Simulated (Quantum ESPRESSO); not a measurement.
# LiBr (Fm-3m): phonons against volume

Wanted: mode Grüneisen parameters of LiBr and a free-energy fit over volumes.

Experimental results on record:
- volume expansion coefficient 149.4 1e-6/K and heat capacity C_P per formula unit 48.9 J/mol/K near room temperature (given in “High-Throughput Prediction of Finite-Temperature Properties using the Quasi-Harmonic Approximation”, 2016, arXiv:1603.06924)
- volume expansion coefficient 146.7 1e-6/K near room temperature (given in “Descriptors for thermal expansion in solids”, 2017, arXiv:1701.03966)

Calculated with Quantum ESPRESSO 7.5; DFT LDA, scalar-relativistic, plane waves, PseudoDojo norm-conserving pseudopotentials.

## 1. The starting structure

Symmetry: Fm-3m, No. 225, cubic system. Conventional cell: a = 5.501 Å, b = 5.501 Å, c = 5.501 Å, α = 90.00°, β = 90.00°, γ = 90.00°. Nearest to Li lie 6 Br at 2.75 Å. Br has 6 Li at 2.75 Å nearest. Farther neighbours and most contacts between anions are not listed.

Coordinates:

```cif
data_structure
_symmetry_space_group_name_H-M 'Fm-3m'
_symmetry_Int_Tables_number 225
_cell_length_a 5.5013
_cell_length_b 5.5013
_cell_length_c 5.5013
_cell_angle_alpha 90.000
_cell_angle_beta 90.000
_cell_angle_gamma 90.000
_cell_volume 166.49
loop_
_atom_site_label
_atom_site_type_symbol
_atom_site_symmetry_multiplicity
_atom_site_Wyckoff_symbol
_atom_site_fract_x
_atom_site_fract_y
_atom_site_fract_z
_atom_site_occupancy
Li1 Li 4 a 0.00000 0.00000 0.00000 1
Br1 Br 4 b 0.50000 0.00000 0.00000 1
```

## 2. Probe on a coarse mesh

Before spending time, one coarse run tells the gap and the pressure of the starting cell.

probe.in

```
 &control
    calculation='scf',
    prefix='x',
    outdir='./tmp',
    pseudo_dir='./pseudo',
    tprnfor=.true.,
    tstress=.true.,
    verbosity='high',
 /
 &system
    ibrav=0,
    nat=2,
    ntyp=2,
    ecutwfc=74.0,
    occupations='smearing',
    smearing='gaussian',
    degauss=0.01,
 /
 &electrons
    conv_thr=1.0d-07,
    mixing_beta=0.7,
    electron_maxstep=100,
 /
ATOMIC_SPECIES
 Li      6.9400  Li.upf
 Br     79.9040  Br.upf
CELL_PARAMETERS angstrom
     0.000000000    2.750650000    2.750650000
     2.750650000    0.000000000    2.750650000
     2.750650000    2.750650000    0.000000000
ATOMIC_POSITIONS crystal
 Li     0.000000000   0.000000000   0.000000000
 Br     0.500000000   0.500000000   0.500000000
K_POINTS automatic
 6 6 6 0 0 0
```

On the command line:

```bash
$ OMP_NUM_THREADS=1 mpirun -n 8 pw.x -nk 8 -in probe.in > probe.out
```

The log of the run:

```text
Program PWSCF v.7.5

     This program is part of the open-source Quantum ESPRESSO suite
     for quantum simulation of materials; please cite
         "P. Giannozzi et al., J. Phys.:Condens. Matter 21 395502 (2009);
         "P. Giannozzi et al., J. Phys.:Condens. Matter 29 465901 (2017);
         "P. Giannozzi et al., J. Chem. Phys. 152 154105 (2020);
     in publications or presentations arising from this work. More details at

     Message from routine setup:
     using ibrav=0 with symmetry is DISCOURAGED, use correct ibrav instead

     G-vector sticks info
     --------------------
     sticks:   dense  smooth     PW     G-vecs:    dense   smooth      PW
     Sum        1099    1099    313                24045    24045    3839

     Using Slab Decomposition

     bravais-lattice index     =            0
     lattice parameter (alat)  =       7.3510  a.u.
     unit-cell volume          =     280.8876 (a.u.)^3
     number of atoms/cell      =            2
     number of atomic types    =            2
     number of electrons       =        10.00
     number of Kohn-Sham states=            9
     kinetic-energy cutoff     =      74.0000  Ry
     charge density cutoff     =     296.0000  Ry
     scf convergence threshold =      1.0E-07
     mixing beta               =       0.7000
     number of iterations used =            8  plain     mixing
     Exchange-correlation= SLA  PW   NOGX NOGC
                           (   1   4   0   0   0   0   0)

     celldm(1)=   7.351047  celldm(2)=   0.000000  celldm(3)=   0.000000
     celldm(4)=   0.000000  celldm(5)=   0.000000  celldm(6)=   0.000000

     crystal axes: (cart. coord. in units of alat)
               a(1) = (   0.000000   0.707107   0.707107 )
               a(2) = (   0.707107   0.000000   0.707107 )
               a(3) = (   0.707107   0.707107   0.000000 )

     reciprocal axes: (cart. coord. in units 2 pi/alat)
               b(1) = ( -0.707107  0.707107  0.707107 )
               b(2) = (  0.707107 -0.707107  0.707107 )
               b(3) = (  0.707107  0.707107 -0.707107 )

     PseudoPot. # 1 for Li read from file:
     ./pseudo/Li.upf
     Pseudo is Norm-conserving, Zval =  3.0
     Using radial grid of 1944 points,  4 beta functions with:
                l(1) =   0
                l(2) =   0
                l(3) =   1
                l(4) =   1

     PseudoPot. # 2 for Br read from file:
     ./pseudo/Br.upf
     Pseudo is Norm-conserving + core correction, Zval =  7.0
     Using radial grid of 1084 points,  6 beta functions with:
                l(1) =   0
                l(2) =   0
                l(3) =   1
                l(4) =   1
                l(5) =   2
                l(6) =   2

     atomic species   valence    mass     pseudopotential
     Li                3.00     6.94000     Li( 1.00)
     Br                7.00    79.90400     Br( 1.00)

     48 Sym. Ops., with inversion, found

                                    s                        frac. trans.

      isym =  1     identity

 cryst.   s( 1) = (     1          0          0      )
                  (     0          1          0      )
                  (     0          0          1      )

 cart.    s( 1) = (  1.0000000 -0.0000000  0.0000000 )
                  ( -0.0000000  1.0000000  0.0000000 )
                  ( -0.0000000  0.0000000  1.0000000 )

      isym =  2     180 deg rotation - cart. axis [0,0,1]

 cryst.   s( 2) = (     0          1         -1      )
                  (     1          0         -1      )
                  (     0          0         -1      )

 cart.    s( 2) = ( -1.0000000  0.0000000  0.0000000 )
                  (  0.0000000 -1.0000000  0.0000000 )
                  (  0.0000000 -0.0000000  1.0000000 )

      isym =  3     180 deg rotation - cart. axis [0,1,0]

 cryst.   s( 3) = (     0         -1          1      )
                  (     0         -1          0      )
                  (     1         -1          0      )

 cart.    s( 3) = ( -1.0000000 -0.0000000 -0.0000000 )
                  (  0.0000000  1.0000000 -0.0000000 )
                  (  0.0000000  0.0000000 -1.0000000 )

      isym =  4     180 deg rotation - cart. axis [1,0,0]

 cryst.   s( 4) = (    -1          0          0      )
                  (    -1          0          1      )
                  (    -1          1          0      )

 cart.    s( 4) = (  1.0000000  0.0000000 -0.0000000 )
                  ( -0.0000000 -1.0000000 -0.0000000 )
                  ( -0.0000000 -0.0000000 -1.0000000 )

      isym =  5     180 deg rotation - cart. axis [1,1,0]

 cryst.   s( 5) = (    -1          0          1      )
[...]
cart.    s( 5) = ( -0.0000000  1.0000000 -0.0000000 )
[...]
isym =  6     180 deg rotation - cart. axis [1,-1,0]

 cryst.   s( 6) = (     0         -1          0      )
[...]
cart.    s( 6) = (  0.0000000 -1.0000000 -0.0000000 )
[...]
isym =  7      90 deg rotation - cart. axis [0,0,-1]

 cryst.   s( 7) = (     0          1          0      )
[...]
cart.    s( 7) = (  0.0000000  1.0000000  0.0000000 )
[...]
isym =  8      90 deg rotation - cart. axis [0,0,1]

 cryst.   s( 8) = (     1          0         -1      )
[...]
cart.    s( 8) = ( -0.0000000 -1.0000000  0.0000000 )
[...]
isym =  9     180 deg rotation - cart. axis [1,0,1]

 cryst.   s( 9) = (    -1          1          0      )
[...]
cart.    s( 9) = (  0.0000000  0.0000000  1.0000000 )
[...]
isym = 10     180 deg rotation - cart. axis [-1,0,1]

 cryst.   s(10) = (     0          0         -1      )
[...]
cart.    s(10) = ( -0.0000000  0.0000000 -1.0000000 )
[...]
isym = 11      90 deg rotation - cart. axis [0,1,0]

 cryst.   s(11) = (     0          0          1      )
[...]
cart.    s(11) = ( -0.0000000 -0.0000000  1.0000000 )
[...]
isym = 12      90 deg rotation - cart. axis [0,-1,0]

 cryst.   s(12) = (     1         -1          0      )
[...]
cart.    s(12) = (  0.0000000 -0.0000000 -1.0000000 )
[...]
isym = 13     180 deg rotation - cart. axis [0,1,1]

 cryst.   s(13) = (     1          0          0      )
[...]
cart.    s(13) = ( -1.0000000  0.0000000 -0.0000000 )
[...]
isym = 14     180 deg rotation - cart. axis [0,1,-1]

[...]
11.5459

     occupation numbers
     1.0000   1.0000   1.0000   1.0000   1.0000   0.0000   0.0000   0.0000
     0.0000

          k = 0.2357 0.2357-0.2357 (  2992 PWs)   bands (ev):

   -41.5389 -11.3890  -0.5884   1.5640   1.5640   7.3605  10.1727  10.1727
    12.0754

     occupation numbers
     1.0000   1.0000   1.0000   1.0000   1.0000   0.0000   0.0000   0.0000
     0.0000

          k =-0.3536-0.3536 0.3536 (  2998 PWs)   bands (ev):

   -41.5386 -11.2622  -1.1633   1.5042   1.5042   7.1199   9.6778   9.6778
    13.2927

     occupation numbers
     1.0000   1.0000   1.0000   1.0000   1.0000   0.0000   0.0000   0.0000
     0.0000

          k = 0.2357 0.0000-0.0000 (  2990 PWs)   bands (ev):

   -41.5394 -11.5850   0.8671   1.4365   1.4365   7.7618  10.6617  10.6673
    12.2459

     occupation numbers
     1.0000   1.0000   1.0000   1.0000   1.0000   0.0000   0.0000   0.0000
     0.0000

          k = 0.3536 0.1179-0.1179 (  3008 PWs)   bands (ev):

   -41.5389 -11.3874  -0.2199   1.1862   1.2216   8.4667   9.7052  10.5091
    11.5499

     occupation numbers
     1.0000   1.0000   1.0000   1.0000   1.0000   0.0000   0.0000   0.0000
     0.0000

          k =-0.2357-0.4714 0.4714 (  3033 PWs)   bands (ev):

   -41.5385 -11.2166  -0.9510   0.8122   1.2437   8.1046   9.5507  10.5051
    12.2965

     occupation numbers
     1.0000   1.0000   1.0000   1.0000   1.0000   0.0000   0.0000   0.0000
     0.0000

          k =-0.1179-0.3536 0.3536 (  3025 PWs)   bands (ev):

   -41.5386 -11.2612  -0.7476   0.6596   1.4827   8.1220  10.0533  10.1371
    11.9569

     occupation numbers
     1.0000   1.0000   1.0000   1.0000   1.0000   0.0000   0.0000   0.0000
     0.0000

          k = 0.0000-0.2357 0.2357 (  3000 PWs)   bands (ev):

[...]
occupation numbers
[...]
k = 0.4714 0.0000-0.0000 (  3042 PWs)   bands (ev):

[...]
occupation numbers
[...]
k =-0.1179-0.5893 0.5893 (  3023 PWs)   bands (ev):

[...]
occupation numbers
[...]
k =-0.0000-0.4714 0.4714 (  3024 PWs)   bands (ev):

[...]
occupation numbers
[...]
k =-0.7071 0.0000 0.0000 (  3026 PWs)   bands (ev):

   -41.5382 -11.0704  -1.1778   0.6056   0.6056   7.8412   8.6879  13.1085
    13.9121

     occupation numbers
     1.0000   1.0000   1.0000   1.0000   1.0000   0.0000   0.0000   0.0000
     0.0000

          k =-0.2357-0.4714 0.7071 (  3021 PWs)   bands (ev):

   -41.5385 -11.2150  -0.5790   0.3369   1.0958   9.1190   9.6241  10.1637
    12.0467

     occupation numbers
     1.0000   1.0000   1.0000   1.0000   1.0000   0.0000   0.0000   0.0000
     0.0000

          k =-0.1179-0.3536 0.5893 (  3032 PWs)   bands (ev):

   -41.5383 -11.1239  -0.6925  -0.0406   0.9191   9.2042   9.4944  11.2591
    11.6687

     occupation numbers
     1.0000   1.0000   1.0000   1.0000   1.0000   0.0000   0.0000   0.0000
     0.0000

          k =-0.7071 0.2357 0.0000 (  3022 PWs)   bands (ev):

   -41.5382 -11.0743  -0.8241   0.0411   0.6071   8.7446   9.8978  11.3347
    12.0868

     occupation numbers
     1.0000   1.0000   1.0000   1.0000   1.0000   0.0000   0.0000   0.0000
     0.0000

     the Fermi energy is     4.3652 ev

!    total energy              =     -46.02896098 Ry
     estimated scf accuracy    <       0.00000007 Ry
     smearing contrib. (-TS)   =      -0.00000000 Ry
     internal energy E=F+TS    =     -46.02896098 Ry

     The total energy is F=E-TS. E is the sum of the following terms:
     one-electron contribution =      -8.94936697 Ry
     hartree contribution      =       6.47508372 Ry
     xc contribution           =     -13.57273557 Ry
     ewald contribution        =     -29.98194216 Ry

     convergence has been achieved in   5 iterations

     Forces acting on atoms (cartesian axes, Ry/au):

     atom    1 type  1   force =    -0.00000000   -0.00000000    0.00000000
     atom    2 type  2   force =     0.00000000    0.00000000    0.00000000
     The non-local contrib.  to forces
     atom    1 type  1   force =     0.00000000   -0.00000000    0.00000000
     atom    2 type  2   force =    -0.00000000   -0.00000000    0.00000000
     The ionic contribution  to forces
     atom    1 type  1   force =    -0.00000000   -0.00000000   -0.00000000
     atom    2 type  2   force =    -0.00000000    0.00000000   -0.00000000
     The local contribution  to forces
     atom    1 type  1   force =     0.00000000   -0.00000000   -0.00000000
     atom    2 type  2   force =     0.00000000    0.00000000    0.00000000
     The core correction contribution to forces
     atom    1 type  1   force =     0.00000000    0.00000000    0.00000000
     atom    2 type  2   force =     0.00000000   -0.00000000    0.00000000
     The Hubbard contrib.    to forces
     atom    1 type  1   force =     0.00000000    0.00000000    0.00000000
     atom    2 type  2   force =     0.00000000    0.00000000    0.00000000
     The SCF correction term to forces
     atom    1 type  1   force =     0.00000000    0.00000000    0.00000000
     atom    2 type  2   force =    -0.00000000   -0.00000000   -0.00000000

     Total force =     0.000000     Total SCF correction =     0.000000

     Computing stress (Cartesian axis) and pressure

          total   stress  (Ry/bohr**3)                   (kbar)     P=      -28.36
  -0.00019275   0.00000000   0.00000000          -28.36        0.00        0.00
   0.00000000  -0.00019275  -0.00000000            0.00      -28.36       -0.00
   0.00000000  -0.00000000  -0.00019275            0.00       -0.00      -28.36

     kinetic stress (kbar)   6635.24      0.00      0.00
                                0.00   6635.24      0.00
                                0.00      0.00   6635.24

     local   stress (kbar)  -1830.85     -0.00     -0.00
                               -0.00  -1830.85     -0.00
                               -0.00     -0.00  -1830.85

     nonloc. stress (kbar)   1031.48     -0.00     -0.00
                               -0.00   1031.48     -0.00
                               -0.00     -0.00   1031.48

     hartree stress (kbar)   1130.37     -0.00      0.00
                               -0.00   1130.37      0.00
                                0.00      0.00   1130.37

     exc-cor stress (kbar)   1046.06      0.00      0.00
                                0.00   1046.06      0.00
                                0.00      0.00   1046.06

     corecor stress (kbar)  -2806.66      0.00      0.00
                                0.00  -2806.66     -0.00
                                0.00     -0.00  -2806.66

     ewald   stress (kbar)  -5234.00     -0.00      0.00
                               -0.00  -5234.00      0.00
                                0.00      0.00  -5234.00

     hubbard stress (kbar)      0.00      0.00      0.00
                                0.00      0.00      0.00
                                0.00      0.00      0.00

     DFT-D   stress (kbar)      0.00      0.00      0.00
[...]
XDM     stress (kbar)      0.00      0.00      0.00
[...]
dft-nl  stress (kbar)      0.00      0.00      0.00
                                0.00      0.00      0.00
                                0.00      0.00      0.00

     TS-vdW  stress (kbar)      0.00      0.00      0.00
                                0.00      0.00      0.00
                                0.00      0.00      0.00

     MDB     stress (kbar)      0.00      0.00      0.00
                                0.00      0.00      0.00
                                0.00      0.00      0.00

     3D-RISM stress (kbar)      0.00      0.00      0.00
                                0.00      0.00      0.00
                                0.00      0.00      0.00

     Writing all to output data dir ./tmp/x.save/ :
     XML data file, charge density, pseudopotentials, collected wavefunctions

   JOB DONE.
```

It took 2 s on 8 MPI ranks of Arm Neoverse V1, shared host; 15 s of CPU time.

This step gave:

```
volume per atom   : 20.81 Å³
pressure          : -2.836 GPa
gap on the k-mesh : 4.643 eV
```

The start is under -2.8 GPa at this level and looks like an insulator or semiconductor on this mesh.

[end of part 1 of 8]

[Logs are printed without paths, hosts, clocks, repeated set-up lines and the standing remarks that a program may print on its own settings, such as how far it seeks lower states.]

[Hosts, paths, dates, database ids (printed as entryN), source tags and the programs' standing remarks are cut or masked in the printed files.]

[A step with changed settings may run another functional than the one named; its input shows which.]

[Of the runs on displaced cells, only some may be shown.]
